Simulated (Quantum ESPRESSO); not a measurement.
## CdSe: deformation potentials from strained cells

Aim: how do the band edges of CdSe move and split under small strains? The cell was relaxed beforehand at this level; its volume lies 6.0 % under that of the starting entry.

Method: DFT LDA, scalar-relativistic, plane waves, GBRV ultrasoft pseudopotentials, in Quantum ESPRESSO 7.5.

### Step 1. Starting point

The structure is cubic, space group F-43m (No. 216). Conventional cell: a = 6.015 Å, b = 6.015 Å, c = 6.015 Å, α = 90.00°, β = 90.00°, γ = 90.00°. Nearest to Cd lie 4 Se at 2.60 Å. Se has 4 Cd at 2.60 Å nearest. Farther neighbours and most contacts between anions are not listed.

Coordinates:

```cif
data_structure
_symmetry_space_group_name_H-M 'F-43m'
_symmetry_Int_Tables_number 216
_cell_length_a 6.0150
_cell_length_b 6.0150
_cell_length_c 6.0150
_cell_angle_alpha 90.000
_cell_angle_beta 90.000
_cell_angle_gamma 90.000
_cell_volume 217.63
loop_
_atom_site_label
_atom_site_type_symbol
_atom_site_symmetry_multiplicity
_atom_site_Wyckoff_symbol
_atom_site_fract_x
_atom_site_fract_y
_atom_site_fract_z
_atom_site_occupancy
Cd1 Cd 4 a 0.00000 0.00000 0.00000 1
Se1 Se 4 c 0.25000 0.25000 0.25000 1
```

### Step 2. Ground state

The self-consistent density of the unstrained cell, on which its band runs build.

scf.in

```
&CONTROL
  calculation = 'scf'
  prefix      = 'x'
  outdir      = './tmp'
  pseudo_dir  = './pseudo'
  tprnfor     = .true.
  tstress     = .true.
/
&SYSTEM
  ibrav       = 0
  nat         = 2
  ntyp        = 2
  ecutwfc     = 40.0
  ecutrho     = 240.0
  occupations = 'smearing'
  smearing    = 'gaussian'
  degauss     = 0.002
/
&ELECTRONS
  conv_thr         = 1.0d-12
  mixing_beta      = 0.7
  electron_maxstep = 100
/
ATOMIC_SPECIES
 Cd    112.4140  Cd.upf
 Se     78.9710  Se.upf
CELL_PARAMETERS angstrom
     0.000000000    3.007511480    3.007511480
     3.007511480    0.000000000    3.007511480
     3.007511480    3.007511480    0.000000000
ATOMIC_POSITIONS crystal
 Cd     0.000000000   0.000000000   0.000000000
 Se     0.750000000   0.750000000   0.750000000
K_POINTS automatic
 10 10 10 0 0 0
```

Run with:

```
OMP_NUM_THREADS=1 mpirun -n 4 pw.x -nk 4 -in scf.in > scf.out
```

Log:

```text
Program PWSCF v.7.5

     This program is part of the open-source Quantum ESPRESSO suite
     for quantum simulation of materials; please cite
         "P. Giannozzi et al., J. Phys.:Condens. Matter 21 395502 (2009);
         "P. Giannozzi et al., J. Phys.:Condens. Matter 29 465901 (2017);
         "P. Giannozzi et al., J. Chem. Phys. 152 154105 (2020);
     in publications or presentations arising from this work. More details at

[...]
negative rho (up, down):  2.192E-02 0.000E+00
          total   stress  (Ry/bohr**3)                   (kbar)     P=       -1.40
  -0.00000951   0.00000000   0.00000000           -1.40        0.00        0.00
   0.00000000  -0.00000951   0.00000000            0.00       -1.40        0.00
   0.00000000   0.00000000  -0.00000951            0.00        0.00       -1.40

     Writing all to output data dir ./tmp/x.save/ :
     XML data file, charge density, pseudopotentials, collected wavefunctions

   JOB DONE.
[key lines of the parts left out:]
!    total energy              =    -157.78648377 Ry
the Fermi energy is     5.5542 ev
convergence has been achieved in  15 iterations
```

Wall time 11 s (4 MPI ranks of Arm Neoverse V1, shared host); peak memory 0.09 GiB.

Numbers from this step:

```
free energy                  : -2146.7945 eV
energy per atom              : -1073.3972 eV
volume per atom              : 27.20 Å³
pressure                     : -0.1400 GPa
gap on the ground-state mesh : 0.3647 eV
```

At this level the gap is 0.36 eV on the k-mesh of the self-consistent run, which can miss the band edges.

### Step 3. Curvature at the band edges

Central differences along 13 directions give the curvature at each extremum. Two step lengths are used, which the caption names.

bands.in

```
&CONTROL
  verbosity = 'high'
  calculation = 'bands'
  prefix      = 'x'
  outdir      = './tmp'
  pseudo_dir  = './pseudo'
/
&SYSTEM
  nbnd = 17
  ibrav       = 0
  nat         = 2
  ntyp        = 2
  ecutwfc     = 40.0
  ecutrho     = 240.0
  occupations = 'smearing'
  smearing    = 'gaussian'
  degauss     = 0.002
/
&ELECTRONS
  diago_full_acc = .true.
  diago_thr_init = 1.0d-9
  conv_thr         = 1.0d-12
  mixing_beta      = 0.7
  electron_maxstep = 100
/
ATOMIC_SPECIES
 Cd    112.4140  Cd.upf
 Se     78.9710  Se.upf
CELL_PARAMETERS angstrom
     0.000000000    3.007511480    3.007511480
     3.007511480    0.000000000    3.007511480
     3.007511480    3.007511480    0.000000000
ATOMIC_POSITIONS crystal
 Cd     0.000000000   0.000000000   0.000000000
 Se     0.750000000   0.750000000   0.750000000
K_POINTS crystal
 106
   0.000000000  0.000000000  0.000000000 1
   0.000000000  0.003829283  0.003829283 1
   0.003829283  0.000000000  0.003829283 1
   0.003829283  0.003829283  0.000000000 1
   0.002707712  0.002707712  0.005415423 1
  -0.002707712  0.002707712  0.000000000 1
   0.002707712  0.005415423  0.002707712 1
  -0.002707712  0.000000000  0.002707712 1
      [... 98 more points cut here ...]
```

Run with:

```
OMP_NUM_THREADS=1 mpirun -n 4 pw.x -nk 4 -in bands.in > bands.out
```

Log:

```text
[banner, memory and clock lines left out]
Program PWSCF v.7.5

     Atomic positions and unit cell read from directory:
     ./tmp/x.save/

     Message from routine setup:
     using ibrav=0 with symmetry is DISCOURAGED, use correct ibrav instead

     G-vector sticks info

     bravais-lattice index     =            0
     lattice parameter (alat)  =       8.0375  a.u.
     unit-cell volume          =     367.1542 (a.u.)^3
     number of atoms/cell      =            2
     number of atomic types    =            2
     number of electrons       =        18.00
[...]
k = 0.0054-0.0000 0.0000 (  1499 PWs)   bands (ev):

    -7.4740  -2.6136  -2.6136  -2.6135  -2.1942  -2.1940   5.4209   5.4270
[...]
17.3523

          k =-0.0000 0.0054 0.0000 (  1499 PWs)   bands (ev):

[...]
17.3523

          k = 0.0000-0.0000 0.0054 (  1499 PWs)   bands (ev):

[...]
17.3523

     [... levels at further points cut ...]
          k = 0.0117-0.0117-0.0117 (  1522 PWs)   bands (ev):

    -7.4730  -2.6133  -2.6133  -2.6129  -2.1943  -2.1943   5.3457   5.4247
     5.4247   5.8696  11.1917  11.2028  11.2028  15.0268  16.6280  16.6280
    17.3305

     XML data file, pseudopotentials, collected wavefunctions
```

Elapsed: 18 s, on 4 MPI ranks; peak memory 0.09 GiB; 71 s of CPU time.

This step gave:

| Item | Value |
| --- | --- |
| gap | 0.3646 eV |
| least direct gap at the extrema | 0.3646 eV |

Principal masses from central differences at 0.008 and 0.03 1/Å; none where several bands meet, where no mass tensor could be fitted or where the gap at the point is too small for a parabola; 0.04 and 0.08 1/Å away from Γ, extrapolated to zero step, since the plane-wave count jumps with k. Band extrema:

```csv
band,point,k1,k2,k3,valleys in the zone,degeneracy,E - E_VBM (eV),direct gap there (eV),m1 (m_e),m2 (m_e),m3 (m_e),DOS mass of one valley (m_e),conductivity mass (m_e),non-parabolicity (1/eV)
conduction,Γ,0,0,0,1,1,0.3646,0.3646,0.0367,0.0367,0.0367,0.0367,0.0367,2.5
valence,Γ,0,0,0,1,3,0,0.3646,-,-,-,-,-,-
```

The refined gap is 0.365 eV, within a few meV of the value on the ground-state mesh. The valence top is threefold here, which spin–orbit coupling would split.

### Step 4. Ground state of the strained cell: uniform, +1 %

Uniform scaling of the cell gives the volume potentials and the stiffness against it.

The cell differs from the one that the last finished run ended in (a 4.253 → 4.296 Å, b 4.253 → 4.296 Å, c 4.253 → 4.296 Å).

Changes to scf.in since step 2:

```diff
@@ -19,3 +19,3 @@
 &ELECTRONS
-  conv_thr         = 1.0d-12
+  conv_thr         = 1.0d-10
   mixing_beta      = 0.7
@@ -27,5 +27,5 @@
 CELL_PARAMETERS angstrom
-     0.000000000    3.007511480    3.007511480
-     3.007511480    0.000000000    3.007511480
-     3.007511480    3.007511480    0.000000000
+     0.000000000    3.037586595    3.037586595
+     3.037586595    0.000000000    3.037586595
+     3.037586595    3.037586595    0.000000000
 ATOMIC_POSITIONS crystal
@@ -34,2 +34,2 @@
 K_POINTS automatic
- 10 10 10 0 0 0
+ 8 8 8 0 0 0
```

Run with:

```
OMP_NUM_THREADS=1 mpirun -n 4 pw.x -nk 4 -in scf.in > scf.out
```

Log:

```text
[banner, memory and clock lines left out]
Program PWSCF v.7.5

     Message from routine setup:
     using ibrav=0 with symmetry is DISCOURAGED, use correct ibrav instead

     G-vector sticks info

     bravais-lattice index     =            0
     lattice parameter (alat)  =       8.1179  a.u.
     unit-cell volume          =     378.2793 (a.u.)^3
     number of atoms/cell      =            2
     number of atomic types    =            2
[...]
Computing stress (Cartesian axis) and pressure

     negative rho (up, down):  2.099E-02 0.000E+00
          total   stress  (Ry/bohr**3)                   (kbar)     P=      -17.52
  -0.00011911  -0.00000000   0.00000000          -17.52       -0.00        0.00
  -0.00000000  -0.00011911   0.00000000           -0.00      -17.52        0.00
   0.00000000   0.00000000  -0.00011911            0.00        0.00      -17.52

     XML data file, charge density, pseudopotentials, collected wavefunctions
[key lines of the parts left out:]
!    total energy              =    -157.78586327 Ry
the Fermi energy is     5.2444 ev
convergence has been achieved in  11 iterations
```

The job ended after 6.8 s (4 MPI ranks; peak memory 0.31 GiB).

The run ends at a pressure of -1.75 GPa.

### Step 5. Strained cell: uniform, +1 %

The levels at the band extrema in this cell.

bands.in

```
&CONTROL
  verbosity = 'high'
  calculation = 'bands'
  prefix      = 'x'
  outdir      = './tmp'
  pseudo_dir  = './pseudo'
/
&SYSTEM
  nbnd = 17
  ibrav       = 0
  nat         = 2
  ntyp        = 2
  ecutwfc     = 40.0
  ecutrho     = 240.0
  occupations = 'smearing'
  smearing    = 'gaussian'
  degauss     = 0.002
/
&ELECTRONS
  diago_full_acc = .true.
  diago_thr_init = 1.0d-9
  conv_thr         = 1.0d-10
  mixing_beta      = 0.7
  electron_maxstep = 100
/
ATOMIC_SPECIES
 Cd    112.4140  Cd.upf
 Se     78.9710  Se.upf
CELL_PARAMETERS angstrom
     0.000000000    3.037586595    3.037586595
     3.037586595    0.000000000    3.037586595
     3.037586595    3.037586595    0.000000000
ATOMIC_POSITIONS crystal
 Cd     0.000000000   0.000000000   0.000000000
 Se     0.750000000   0.750000000   0.750000000
K_POINTS crystal
 2
   0.000000000  0.000000000  0.000000000 1
   0.000000000  0.000000000  0.000000000 1
```

Run with:

```
OMP_NUM_THREADS=1 mpirun -n 4 pw.x -nk 4 -in bands.in > bands.out
```

Log:

```text
[banner, memory and clock lines left out]
Program PWSCF v.7.5

     Atomic positions and unit cell read from directory:
     ./tmp/x.save/

     Message from routine setup:
     using ibrav=0 with symmetry is DISCOURAGED, use correct ibrav instead

     Message from routine divide_et_impera:
     suboptimal parallelization: some nodes have no k-points

     G-vector sticks info

     bravais-lattice index     =            0
     lattice parameter (alat)  =       8.1179  a.u.
     unit-cell volume          =     378.2793 (a.u.)^3
     number of atoms/cell      =            2
[...]
Davidson diagonalization with overlap

     Computing kpt #:     1  of     1 on this pool

     ethr =  1.00E-09,  avg # of iterations = 35.0

     End of band structure calculation

          k = 0.0000 0.0000 0.0000 (  1639 PWs)   bands (ev):

    -7.6752  -2.8786  -2.8786  -2.8786  -2.4929  -2.4929   5.0498   5.0498
     5.0498   5.3564  10.8231  10.8231  10.8231  14.5088  16.2288  16.2288
    16.9189

          k = 0.0000 0.0000 0.0000 (  1639 PWs)   bands (ev):

    -7.6752  -2.8786  -2.8786  -2.8786  -2.4929  -2.4929   5.0498   5.0498
     5.0498   5.3564  10.8231  10.8231  10.8231  14.5088  16.2288  16.2288
    16.9189

     XML data file, pseudopotentials, collected wavefunctions
```

The job ended after 1.5 s (4 MPI ranks; peak memory 0.31 GiB).

From the highest filled level of the list; bands 1 to 9 are filled. Levels at the listed points:

```csv
k1,k2,k3,band 7 (eV),band 8 (eV),band 9 (eV),band 10 (eV),band 11 (eV),band 12 (eV)
0,0,0,0,0,0,0.3066,5.773,5.773
0,0,0,0,0,0,0.3066,5.773,5.773
```

### Step 6. Ground state of the strained cell: uniform, -1 %

The opposite sign, so that central differences cancel the even orders.

The cell differs from the one that the last finished run ended in (a 4.296 → 4.211 Å, b 4.296 → 4.211 Å, c 4.296 → 4.211 Å).

Changes to scf.in since step 4:

```diff
@@ -27,5 +27,5 @@
 CELL_PARAMETERS angstrom
-     0.000000000    3.037586595    3.037586595
-     3.037586595    0.000000000    3.037586595
-     3.037586595    3.037586595    0.000000000
+     0.000000000    2.977436365    2.977436365
+     2.977436365    0.000000000    2.977436365
+     2.977436365    2.977436365    0.000000000
 ATOMIC_POSITIONS crystal
```

Run with:

```
OMP_NUM_THREADS=1 mpirun -n 4 pw.x -nk 4 -in scf.in > scf.out
```

Log:

```text
[banner, memory and clock lines left out]
Program PWSCF v.7.5

     Message from routine setup:
     using ibrav=0 with symmetry is DISCOURAGED, use correct ibrav instead

     G-vector sticks info

     bravais-lattice index     =            0
     lattice parameter (alat)  =       7.9571  a.u.
     unit-cell volume          =     356.2493 (a.u.)^3
     number of atoms/cell      =            2
     number of atomic types    =            2
[...]
Computing stress (Cartesian axis) and pressure

     negative rho (up, down):  2.173E-02 0.000E+00
          total   stress  (Ry/bohr**3)                   (kbar)     P=       17.44
   0.00011858   0.00000000   0.00000000           17.44        0.00        0.00
   0.00000000   0.00011858   0.00000000            0.00       17.44        0.00
   0.00000000   0.00000000   0.00011858            0.00        0.00       17.44

     XML data file, charge density, pseudopotentials, collected wavefunctions
[key lines of the parts left out:]
!    total energy              =    -157.78566609 Ry
the Fermi energy is     5.9707 ev
convergence has been achieved in  11 iterations
```

Elapsed: 6.7 s, on 4 MPI ranks; peak memory 0.31 GiB; 27 s of CPU time.

The run ends at a pressure of 1.74 GPa.

### Step 7. Strained cell: uniform, -1 %

Changes to bands.in since step 5:

```diff
@@ -29,5 +29,5 @@
 CELL_PARAMETERS angstrom
-     0.000000000    3.037586595    3.037586595
-     3.037586595    0.000000000    3.037586595
-     3.037586595    3.037586595    0.000000000
+     0.000000000    2.977436365    2.977436365
+     2.977436365    0.000000000    2.977436365
+     2.977436365    2.977436365    0.000000000
 ATOMIC_POSITIONS crystal
```

Run with:

```
OMP_NUM_THREADS=1 mpirun -n 4 pw.x -nk 4 -in bands.in > bands.out
```

Log:

```text
[banner, memory and clock lines left out]
Program PWSCF v.7.5

     Atomic positions and unit cell read from directory:
     ./tmp/x.save/

     Message from routine setup:
     using ibrav=0 with symmetry is DISCOURAGED, use correct ibrav instead

     Message from routine divide_et_impera:
     suboptimal parallelization: some nodes have no k-points

     G-vector sticks info

     bravais-lattice index     =            0
     lattice parameter (alat)  =       7.9571  a.u.
     unit-cell volume          =     356.2493 (a.u.)^3
     number of atoms/cell      =            2
[...]
Davidson diagonalization with overlap

     Computing kpt #:     1  of     1 on this pool

     ethr =  1.00E-09,  avg # of iterations = 37.0

     End of band structure calculation

          k = 0.0000 0.0000 0.0000 (  1471 PWs)   bands (ev):

    -7.2649  -2.3428  -2.3428  -2.3428  -1.8875  -1.8875   5.8250   5.8250
     5.8250   6.2467  11.5885  11.5885  11.5885  15.5250  17.1495  17.1495
    17.7999

          k = 0.0000 0.0000 0.0000 (  1471 PWs)   bands (ev):

    -7.2649  -2.3428  -2.3428  -2.3428  -1.8875  -1.8875   5.8250   5.8250
     5.8250   6.2467  11.5885  11.5885  11.5885  15.5250  17.1495  17.1495
    17.7999

     XML data file, pseudopotentials, collected wavefunctions
```

It took 1.5 s on 4 MPI ranks; peak memory 0.31 GiB.

From the highest filled level of the list; bands 1 to 9 are filled. Levels at the listed points:

```csv
k1,k2,k3,band 7 (eV),band 8 (eV),band 9 (eV),band 10 (eV),band 11 (eV),band 12 (eV)
0,0,0,0,0,0,0.4217,5.763,5.763
0,0,0,0,0,0,0.4217,5.763,5.763
```

### Step 8. Ground state of the strained cell: along z, +1 %

A stretch along z lowers the symmetry: it can split degenerate edges and shift valleys on the z axis against those on x and y.

The cell differs from the one that the last finished run ended in (a 4.211 → 4.275 Å, b 4.211 → 4.275 Å, c 4.211 → 4.253 Å, γ 60.0 → 59.7°).

Changes to scf.in since step 6:

```diff
@@ -27,5 +27,5 @@
 CELL_PARAMETERS angstrom
-     0.000000000    2.977436365    2.977436365
-     2.977436365    0.000000000    2.977436365
-     2.977436365    2.977436365    0.000000000
+     0.000000000    3.007511480    3.037586595
+     3.007511480    0.000000000    3.037586595
+     3.007511480    3.007511480    0.000000000
 ATOMIC_POSITIONS crystal
```

Run with:

```
OMP_NUM_THREADS=1 mpirun -n 4 pw.x -nk 4 -in scf.in > scf.out
```

Log:

```text
[banner, memory and clock lines left out]
Program PWSCF v.7.5

     Message from routine setup:
     using ibrav=0 with symmetry is DISCOURAGED, use correct ibrav instead

     G-vector sticks info

     bravais-lattice index     =            0
     lattice parameter (alat)  =       8.0778  a.u.
     unit-cell volume          =     370.8257 (a.u.)^3
     number of atoms/cell      =            2
     number of atomic types    =            2
[...]
Computing stress (Cartesian axis) and pressure

     negative rho (up, down):  2.198E-02 0.000E+00
          total   stress  (Ry/bohr**3)                   (kbar)     P=       -7.02
  -0.00004332   0.00000000  -0.00000000           -6.37        0.00       -0.00
  -0.00000000  -0.00004332   0.00000000           -0.00       -6.37        0.00
  -0.00000000  -0.00000000  -0.00005650           -0.00       -0.00       -8.31

     XML data file, charge density, pseudopotentials, collected wavefunctions
[key lines of the parts left out:]
!    total energy              =    -157.78635654 Ry
the Fermi energy is     5.4244 ev
convergence has been achieved in  11 iterations
```

Run time: 11 s. Hardware: 4 MPI ranks; peak memory 0.31 GiB; 43 s of CPU time.

The run ends at a pressure of -0.70 GPa.

### Step 9. Strained cell: along z, +1 %

Changes to bands.in since step 7:

```diff
@@ -29,5 +29,5 @@
 CELL_PARAMETERS angstrom
-     0.000000000    2.977436365    2.977436365
-     2.977436365    0.000000000    2.977436365
-     2.977436365    2.977436365    0.000000000
+     0.000000000    3.007511480    3.037586595
+     3.007511480    0.000000000    3.037586595
+     3.007511480    3.007511480    0.000000000
 ATOMIC_POSITIONS crystal
```

Run with:

```
OMP_NUM_THREADS=1 mpirun -n 4 pw.x -nk 4 -in bands.in > bands.out
```

Log:

```text
[banner, memory and clock lines left out]
Program PWSCF v.7.5

     Atomic positions and unit cell read from directory:
     ./tmp/x.save/

     Message from routine setup:
     using ibrav=0 with symmetry is DISCOURAGED, use correct ibrav instead

     Message from routine divide_et_impera:
     suboptimal parallelization: some nodes have no k-points

     G-vector sticks info

     bravais-lattice index     =            0
     lattice parameter (alat)  =       8.0778  a.u.
     unit-cell volume          =     370.8257 (a.u.)^3
     number of atoms/cell      =            2
[...]
Davidson diagonalization with overlap

     Computing kpt #:     1  of     1 on this pool

     ethr =  1.00E-09,  avg # of iterations = 56.0

     End of band structure calculation

          k = 0.0000 0.0000 0.0000 (  1583 PWs)   bands (ev):

    -7.5408  -2.7051  -2.7010  -2.7010  -2.2964  -2.2926   5.2779   5.3115
     5.3115   5.6451  11.0721  11.0721  11.0744  14.8396  16.4462  16.6060
    17.0814

          k = 0.0000 0.0000 0.0000 (  1583 PWs)   bands (ev):

    -7.5408  -2.7051  -2.7010  -2.7010  -2.2964  -2.2926   5.2779   5.3115
     5.3115   5.6451  11.0721  11.0721  11.0744  14.8396  16.4462  16.6060
    17.0814

     XML data file, pseudopotentials, collected wavefunctions
```

The job ended after 1.6 s (4 MPI ranks; peak memory 0.31 GiB; 6.1 s of CPU time).

From the highest filled level of the list; bands 1 to 9 are filled. Levels at the listed points:

```csv
k1,k2,k3,band 7 (eV),band 8 (eV),band 9 (eV),band 10 (eV),band 11 (eV),band 12 (eV)
0,0,0,-0.0336,0,0,0.3336,5.761,5.761
0,0,0,-0.0336,0,0,0.3336,5.761,5.761
```

[end of part 1 of 2]

[Launcher and loader lines and one remark on files are left out of these logs.]

[Logs are printed without paths, hosts, clocks, repeated set-up lines and the standing remarks that a program may print on its own settings, such as how far it seeks lower states.]

[Hosts, paths, dates, database ids (printed as entryN), source tags and the programs' standing remarks are cut or masked in the printed files.]
